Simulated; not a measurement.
# IrSI (model structure): second-harmonic generation and kin

Aim: the second-order susceptibility of IrSI (model structure), which has no centre of inversion. The cell was made here by substitution or stacking, whether or not such a phase is known.

Calculated with an electronic-structure code; DFT, PBE, plane-wave PAW, default files, scalar-relativistic, independent-particle optical response without local fields.

### Step 1. Set-up

The cell holds 3 atoms: 1 Ir, 1 I and 1 S. Cell: a = 3.680 Å, b = 3.680 Å, c = 29.319 Å, α = 90.0°, β = 90.0°, γ = 120.0°. All Co replaced by Ir in a single layer of CoSI. Vacuum lies along c. The height across the vacuum is the one that the program set for its solve, not the one typed.

### Step 2. Relaxation

The structure was built or cut out here, so it is relaxed before any spectrum is computed.

This step: DFT, PBE, plane-wave PAW, default files, scalar-relativistic, relaxation.

File input.yaml:

```yaml
crystal:
  lattice:
    - [3.67985671, 0.0, 0.0]
    - [-1.841804, 3.18576576, 0.0]
    - [0.0, 0.0, 18.66226539]
  atoms:
    - { symbol: Ir, position: [0.0, 0.0, 0.51584823] }
    - { symbol: I, position: [0.33589816, 0.66410184, 0.42607001] }
    - { symbol: S, position: [0.66656581, 0.33343419, 0.57392999] }
  periodic: [true, true, false]
kpoints:
  mp_grid: { grid: [8, 8, 1] }
scf:
  occupations: { method: fermi_dirac, width: 0.05 }
hamiltonian:
  xc: pbe
  pseudopotentials: { kind: paw }
output:
  forces: true
  stress: true
relax:
  f_tol: 0.02
  max_steps: 50
  cell: {}
```

Started as:

```sh
dft run input.yaml --threads 4 --pin off --max-ram 8192MiB --backend cpu --events-out ev --progress --plain --runs-dir out
```

Numbers of over 12 decimals in the logs are rounded to 6 here.

The log of the run:

```text
[...]
F+E_penalty+E_count = -20350.43674338 eV   max|allowed force component| = 7.955e-4 eV/Å   (the final SCF, on the basis selected at the relaxed cell)
  cell:  # Å, volume = 336.4595 Å³
    - [3.640239, 0.00104323, 0]
    - [-1.821072, 3.151990, 0]
    - [0, 0, 29.318804]
  atoms:
    - { symbol: Ir, position: [0.000825085, -0.000825085, 0.329223] }
    - { symbol: I, position: [0.334138, 0.665862, 0.267968] }
    - { symbol: S, position: [0.667501, 0.332499, 0.367689] }
[key lines of the parts left out:]
SCF converged after 8 iterations
Free energy (F): -20350.436743 eV
Fermi energy:    -4.539001 eV
P = ½ c Tr σ = -0.0083 N/m
```

The job ended after 20 s (4 threads of Intel Xeon Platinum 8488C (Sapphire Rapids), shared host; peak memory 0.75 GiB).

With the open boundary the program solves in a cell lengthened to 29.3 Å along the normal; volumes below are of that cell.

Step by step:

| step | energy less that of the first step (eV) | largest force component (eV/Å) | volume (Å³) |
| --- | --- | --- | --- |
| 1 | 0.0000 | 0.6859 | 343.71 |
| 2 | -0.0002 | 0.8773 | 338.65 |
| 3 | -0.0296 | 0.0492 | 341.89 |
| 4 | -0.0312 | 0.1174 | 339.94 |
| 5 | -0.0327 | 0.0987 | 337.45 |
| 6 | -0.0332 | 0.0009 | 336.46 |
| 7* | -0.0329 | 0.0008 | 336.46 |

Relaxation steps marked * repeat the geometry before them on a plane-wave basis chosen anew for their cell, so energy and pressure can jump there. Relaxation step 2 was tried and not accepted.

The run keeps the 2 symmetry operations that it works with, so distortions that break them were not tested.

| cell as run | before | after | change |
| --- | --- | --- | --- |
| a (Å) | 3.680 | 3.640 | -1.1 % |
| b (Å) | 3.680 | 3.640 | -1.1 % |
| γ (°) | 120.03 | 120.00 | -0.0 % |

The atoms that moved most (Å, along periodic axes as changes of fractional coordinates times the final cell, across vacuum about the mean position):

| atom | dx | dy | dz | length |
| --- | --- | --- | --- | --- |
| I2 | -0.010 | 0.006 | -0.095 | 0.096 |
| S3 | 0.005 | -0.003 | 0.069 | 0.070 |
| Ir1 | 0.005 | -0.003 | 0.026 | 0.026 |

Final coordinates:

```cif
data_structure
_symmetry_space_group_name_H-M 'P 1'
_symmetry_Int_Tables_number 1
_cell_length_a 3.6402
_cell_length_b 3.6402
_cell_length_c 29.3188
_cell_angle_alpha 90.000
_cell_angle_beta 90.000
_cell_angle_gamma 120.001
_cell_volume 336.46
loop_
_atom_site_label
_atom_site_type_symbol
_atom_site_fract_x
_atom_site_fract_y
_atom_site_fract_z
_atom_site_occupancy
Ir1 Ir 0.00083 0.99917 0.32922 1
I2 I 0.33414 0.66586 0.26797 1
S3 S 0.66750 0.33250 0.36769 1
```

The relaxation ends with a largest force component of 8.0e-4 eV/Å.

### Step 3. Ground state and bands

The self-consistent density comes first; it also tells whether there is a gap, which decides the occupations and the need for a Drude term.

This step: DFT, PBE, plane-wave PAW, default files, scalar-relativistic, ground state.

File input.yaml:

```yaml
crystal:
  lattice:
    - [3.6402390401, 0.0010432255, 0.0]
    - [-1.8210718191, 3.1519896553, 0.0]
    - [0.0, 0.0, 29.3188043746]
  atoms:
    - { symbol: Ir, position: [0.000825085, -0.000825085, 0.3292233092] }
    - { symbol: I, position: [0.3341379831, 0.6658620169, 0.2679684679] }
    - { symbol: S, position: [0.6675009019, 0.3324990981, 0.3676893823] }
  periodic: [true, true, false]
kpoints:
  mp_grid: { grid: [8, 8, 1] }
  band_path:
    path:
      - [0.0, 0.0, 0.0]
      - [0.0, -0.5, 0.0]
      - [0.33333333, -0.66666667, 0.0]
      - [0.0, 0.0, 0.0]
    npoints: 20
scf:
  occupations: { method: fermi_dirac, width: 0.05 }
  n_extra_bands: 7
hamiltonian:
  xc: pbe
  pseudopotentials: { kind: paw }
output:
  forces: true
  stress: true
  populations: true
  write_bands: true
  write_density: true
  write_potential: true
  elf: true
  volumetric_format: npy
```

The log of the run:

```text
[...]
Crystal: 3 atoms, lattice volume = 336.460 Å³
Basis set: ecut = 420 eV, 6493 PW (Γ), exchange–correlation on 50×50×400 points (8 copies of the dense FFT grid, shifted against one another)
Bands: 27, of which v1, the nominal top of the filled ones, is band 20 counted from 1 (19 counted from 0)
[...]
k-points: 21 of 64 (time reversal used)
[...]
SCF 1 converged in 8 iterations: F = -20350.436743 eV  dr2 = 9.56e-8
[...]
SCF converged after 8 iterations
Free energy (F): -20350.436743 eV
[...]
Fermi energy:    -4.538919 eV
[...]
```

Wall time 8.1 s (4 threads); peak memory 0.86 GiB.

Numbers from this step:

- free energy: -20350.4367 eV
- Fermi energy: -4.539 eV
- gap by band count: 0.7162 eV
- electrons: 40
- symmetry operations: 2
- gap on the path: 0.6365 eV
- least direct gap on the path: 1.322 eV

There is a gap, 0.64 eV on the path.

### Step 4. Spectrum

With the density converged, the vertical transitions are summed over the zone.

This step: DFT, PBE, plane-wave PAW, default files, scalar-relativistic, independent-particle optical response without local fields.

input.yaml, the sections that differ from step 3:

```yaml
kpoints:
  mp_grid: { grid: [8, 8, 1] }
scf:
  occupations: { method: fixed }
output:
  optics:
    e_range: [0, 12]
    de: 0.05
    sigma: 0.1
    nscf_kmesh: { grid: [15, 15, 1] }
    bands: { spectra_wanted_up_to: 12 }
# crystal, hamiltonian: as in step 3
```

The log of the run:

```text
[...]
Crystal: 3 atoms, lattice volume = 336.460 Å³
Basis set: ecut = 420 eV, 6493 PW (Γ)
Bands: 24, of which v1, the nominal top of the filled ones, is band 20 counted from 1 (19 counted from 0)
Symmetry: 2 space group operations
[...]
k-points: 21 of 64 (time reversal used)
[...]
SCF iter   1: F=—  HF=-20350.436227 eV  |F-HF|=—  |Δ(HF+E_count)|=         —  Δρ=2.29e-3  dr2=3.91e-2  ethr=1.77e-3  ⟨swp⟩=7.9  Hψ=2952  notcnv=0  defer=42
[...]
SCF iter  14: F=-20350.436768 eV  HF=-20350.436768 eV  |F-HF|=4.37e-11  |Δ(HF+E_count)|=  3.64e-12  Δρ=8.51e-9  dr2=1.88e-12  ethr=1.00e-12  ⟨swp⟩=2.7  Hψ=858  notcnv=0
SCF 1 converged in 14 iterations: F = -20350.436768 eV  dr2 = 1.88e-12
[...]
NSCF: frozen V_eff on 64 k-points
[...]
output.optics: what the bands over the 64 summed would add to eps1, eps2 and the energy-loss function is held between a lower and an upper bound (9 Lanczos steps). eps1, eps2 and their loss function (loss_summed_bands) are given on every row as the summed bands alone make them. Along an axis, on a row where the two bounds hold the loss function to about 1 % of the greater of itself and 0.5 % of |1/eps|, its cell (loss_completed) is given, with the completed eps1 and eps2 that it is formed of (a cell that is left empty reads nan in the table and null in the record). The two bounds hold it so along every axis on all 241 rows up to 12.000 eV. [rest of the remark cut]
SCF converged after 14 iterations
Free energy (F): -20350.436768 eV
[...]
Internal energy: -20350.436768 eV  (E = F + TS)
E sigma→0 (E₀):  -20350.436768 eV
Fermi energy:    -4.906733 eV
[...]
--- Band table (eV; the first three rows and the last of 21) ---
  k-point 0: bands = [... 16 lower, -7.1849, -5.8117, -5.8115, -5.2300, -2.4894 (-2.4894°), -2.4892 (-2.4892°), -1.6420, -0.5503]
  k-point 1: bands = [... 16 lower, -7.4590, -6.3916, -5.6427, -4.9067, -3.2051, -2.6995, -1.2908, -0.1585]
  k-point 2: bands = [... 16 lower, -7.7949, -6.4320, -5.6318, -5.3405, -3.6239, -2.9699, -0.5243, 0.0273]
  k-point 20: bands = [... 16 lower, -7.5963, -6.2492, -6.2432, -6.0839, -3.4693, -3.0929, -1.4874, 0.0885]
  ° read free of the cell's end (the report's vacuum.weakly_bound_levels)
```

Wall time 63 s (4 threads); peak memory 1.9 GiB; 4.1 min of CPU time.

The column dr2 measures how far the density is from self-consistency, as an energy; F and HF (Harris–Foulkes) agree once it is small.

This step gave:

| Item | Value |
| --- | --- |
| static polarisability along x | 8.615 Å |
| onset (0.5 % absorbance, or the direct gap if higher) | 1.323 eV |
| strongest absorbance peak | 4.187 eV |
| peak absorbance | 17.20 % |
| least direct gap on the mesh | 1.323 eV |
| bands summed | 64 |
| spectra valid up to | 17.78 eV |
| program's estimate of the k-sum error in Im epsilon | 0.11 % |
| electrons in the f-sum | 22.59 |

The absorbance of the free sheet, E ∥ x or y has structure finer than the step of the table below, so its rows give means over 0.25 eV, whole bins alone (the curve runs from 0 to 12 eV). Peaks (eV: height): 1.550: 16.6, 2.200: 15.1, 2.850: 16.1, 4.200: 17.1, 4.500: 16.5, 9.850: 14.8, 11.300: 14.4.

The absorbance of the free sheet, E ∥ x or y by photon energy; means over each step:

| photon energy (eV) | absorbance of the free sheet, E ∥ x or y (%) |
| --- | --- |
| 0.75 | 0 |
| 1.00 | 0.00247 |
| 1.25 | 1.57 |
| 1.50 | 13.0 |
| 1.75 | 10.1 |
| 2.00 | 11.3 |
| 2.25 | 14.4 |
| 2.50 | 9.84 |
| 2.75 | 13.6 |
| 3.00 | 9.23 |
| 3.25 | 7.91 |
| 3.50 | 5.29 |
| 3.75 | 0.635 |
| 4.00 | 5.20 |
| 4.25 | 14.7 |
| 4.50 | 15.3 |
| 4.75 | 12.2 |
| 5.00 | 8.97 |
| 5.25 | 9.67 |
| 5.50 | 12.3 |
| 5.75 | 9.76 |
| 6.00 | 8.77 |
| 6.25 | 11.4 |
| 6.50 | 13.7 |
| 6.75 | 13.0 |
| 7.00 | 11.1 |
| 7.25 | 10.2 |
| 7.50 | 10.1 |
| 7.75 | 10.0 |
| 8.00 | 9.72 |
| 8.25 | 10.1 |
| 8.50 | 10.3 |
| 8.75 | 11.2 |
| 9.00 | 10.9 |
| 9.25 | 11.0 |
| 9.50 | 10.8 |
| 9.75 | 13.6 |
| 10.00 | 13.3 |
| 10.25 | 13.3 |
| 10.50 | 14.3 |
| 10.75 | 12.0 |
| 11.00 | 10.9 |
| 11.25 | 13.7 |
| 11.50 | 11.6 |
| 11.75 | 10.9 |

### Step 5. Second-order susceptibility

Perturbation theory gives the static χ(2) as a third derivative of the energy, with local fields and without empty bands; it vanishes with a centre of inversion.

This step: DFT, PBE, plane-wave PAW, default files, scalar-relativistic, static second-order response by perturbation theory.

Edit input.yaml of step 4 so:

```diff
@@ -17,8 +17,3 @@
   pseudopotentials: { kind: paw }
-output:
-  optics:
-    e_range: [0, 12]
-    de: 0.05
-    sigma: 0.1
-    nscf_kmesh: { grid: [15, 15, 1] }
-    bands: { spectra_wanted_up_to: 12 }
+dielectric:
+  raman: true
```

The log of the run:

```text
[...]
Crystal: 3 atoms, lattice volume = 336.460 Å³
Basis set: ecut = 420 eV, 6493 PW (Γ), exchange–correlation on 50×50×400 points (8 copies of the dense FFT grid, shifted against one another)
Bands: 24, of which v1, the nominal top of the filled ones, is band 20 counted from 1 (19 counted from 0)
[...]
k-points: 34 of 64 (irreducible under 1 space group operation, time reversal used)
[...]
SCF 1 converged in 11 iterations: F = -20350.436726 eV  dr2 = 1.40e-11
[...]
DFPT response loops at Γ: preconditioner auto → none (the input reference at scf.mixing.eps_inf says where Resta's filter doesn't serve); β = 0.50; Broyden in place of MSR1
[...]
Bands: 21, of which v1, the nominal top of the filled ones, is band 20 counted from 1 (19 counted from 0)
k-points: 136 of 512 (time reversal used)
[...]
SCF 1 converged in 8 iterations: F = -20350.425436 eV  dr2 = 1.42e-11
[...]
SCF converged after 11 iterations
Free energy (F): -20350.436726 eV
[...]
Fermi energy:    -4.906830 eV
[...]
ε∞ (high-frequency dielectric tensor):
[...]
α∞ (the layer's polarisability for a field applied outside it; Å, Gaussian; ε∞ is over the cell's 29.319 Å):
[...]
solved inside a basis spanned on kpoints, on 16×16×2 k-points: ε∞ is read to err by 1.6e-2, Z* by 1.9e-2 e (field_mesh: kpoints solves on kpoints); Z* is corrected for what the basis lacks
[...]
```

The job ended after 8.4 min (4 threads; peak memory 2.8 GiB; 31 min of CPU time).

Numbers from this step:

- largest chi(2) component at low energy: 289.8 nm pm/V

Static second-order susceptibility; symmetry ties some of these components together, cell value times cell height. Chi2, by row:

| component | χ(2) (nm·pm/V) |
| --- | --- |
| xxy | 289.8 |
| xxz | 20.91 |
| yyy | -289.8 |
| yyz | 20.92 |

### Step 6. Summary of results

* gap on the path: 0.636 eV
* least direct gap on the path: 1.32 eV
* static polarisability along x: 8.61 Å
* onset (0.5 % absorbance, or the direct gap if higher): 1.32 eV
* strongest absorbance peak: 4.19 eV
* peak absorbance: 17.2 %
* largest chi(2) component at low energy (second-order susceptibility): 290 nm pm/V

The largest component at low energy is 290 nm pm/V. In the base spectrum excitons and phonon-assisted transitions are missing, and so are local fields; PBE gaps are as a rule too small, which pulls the onset down and the polarisability up. In the base run ε includes the program's bounded estimate of what the bands above those summed add. Spin-orbit coupling is left out although heavy atoms are present. In the base run the cell is 29.3 Å high, and the in-plane polarisability is (ε − 1) times that height over 4π; a run in another cell uses its own height.

[Logs are printed without paths, hosts, clocks, repeated set-up lines and the standing remarks that a program may print on its own settings, such as how far it seeks lower states.]

[Hosts, paths, dates, database ids (printed as entryN), source tags and the programs' standing remarks are cut or masked in the printed files.]
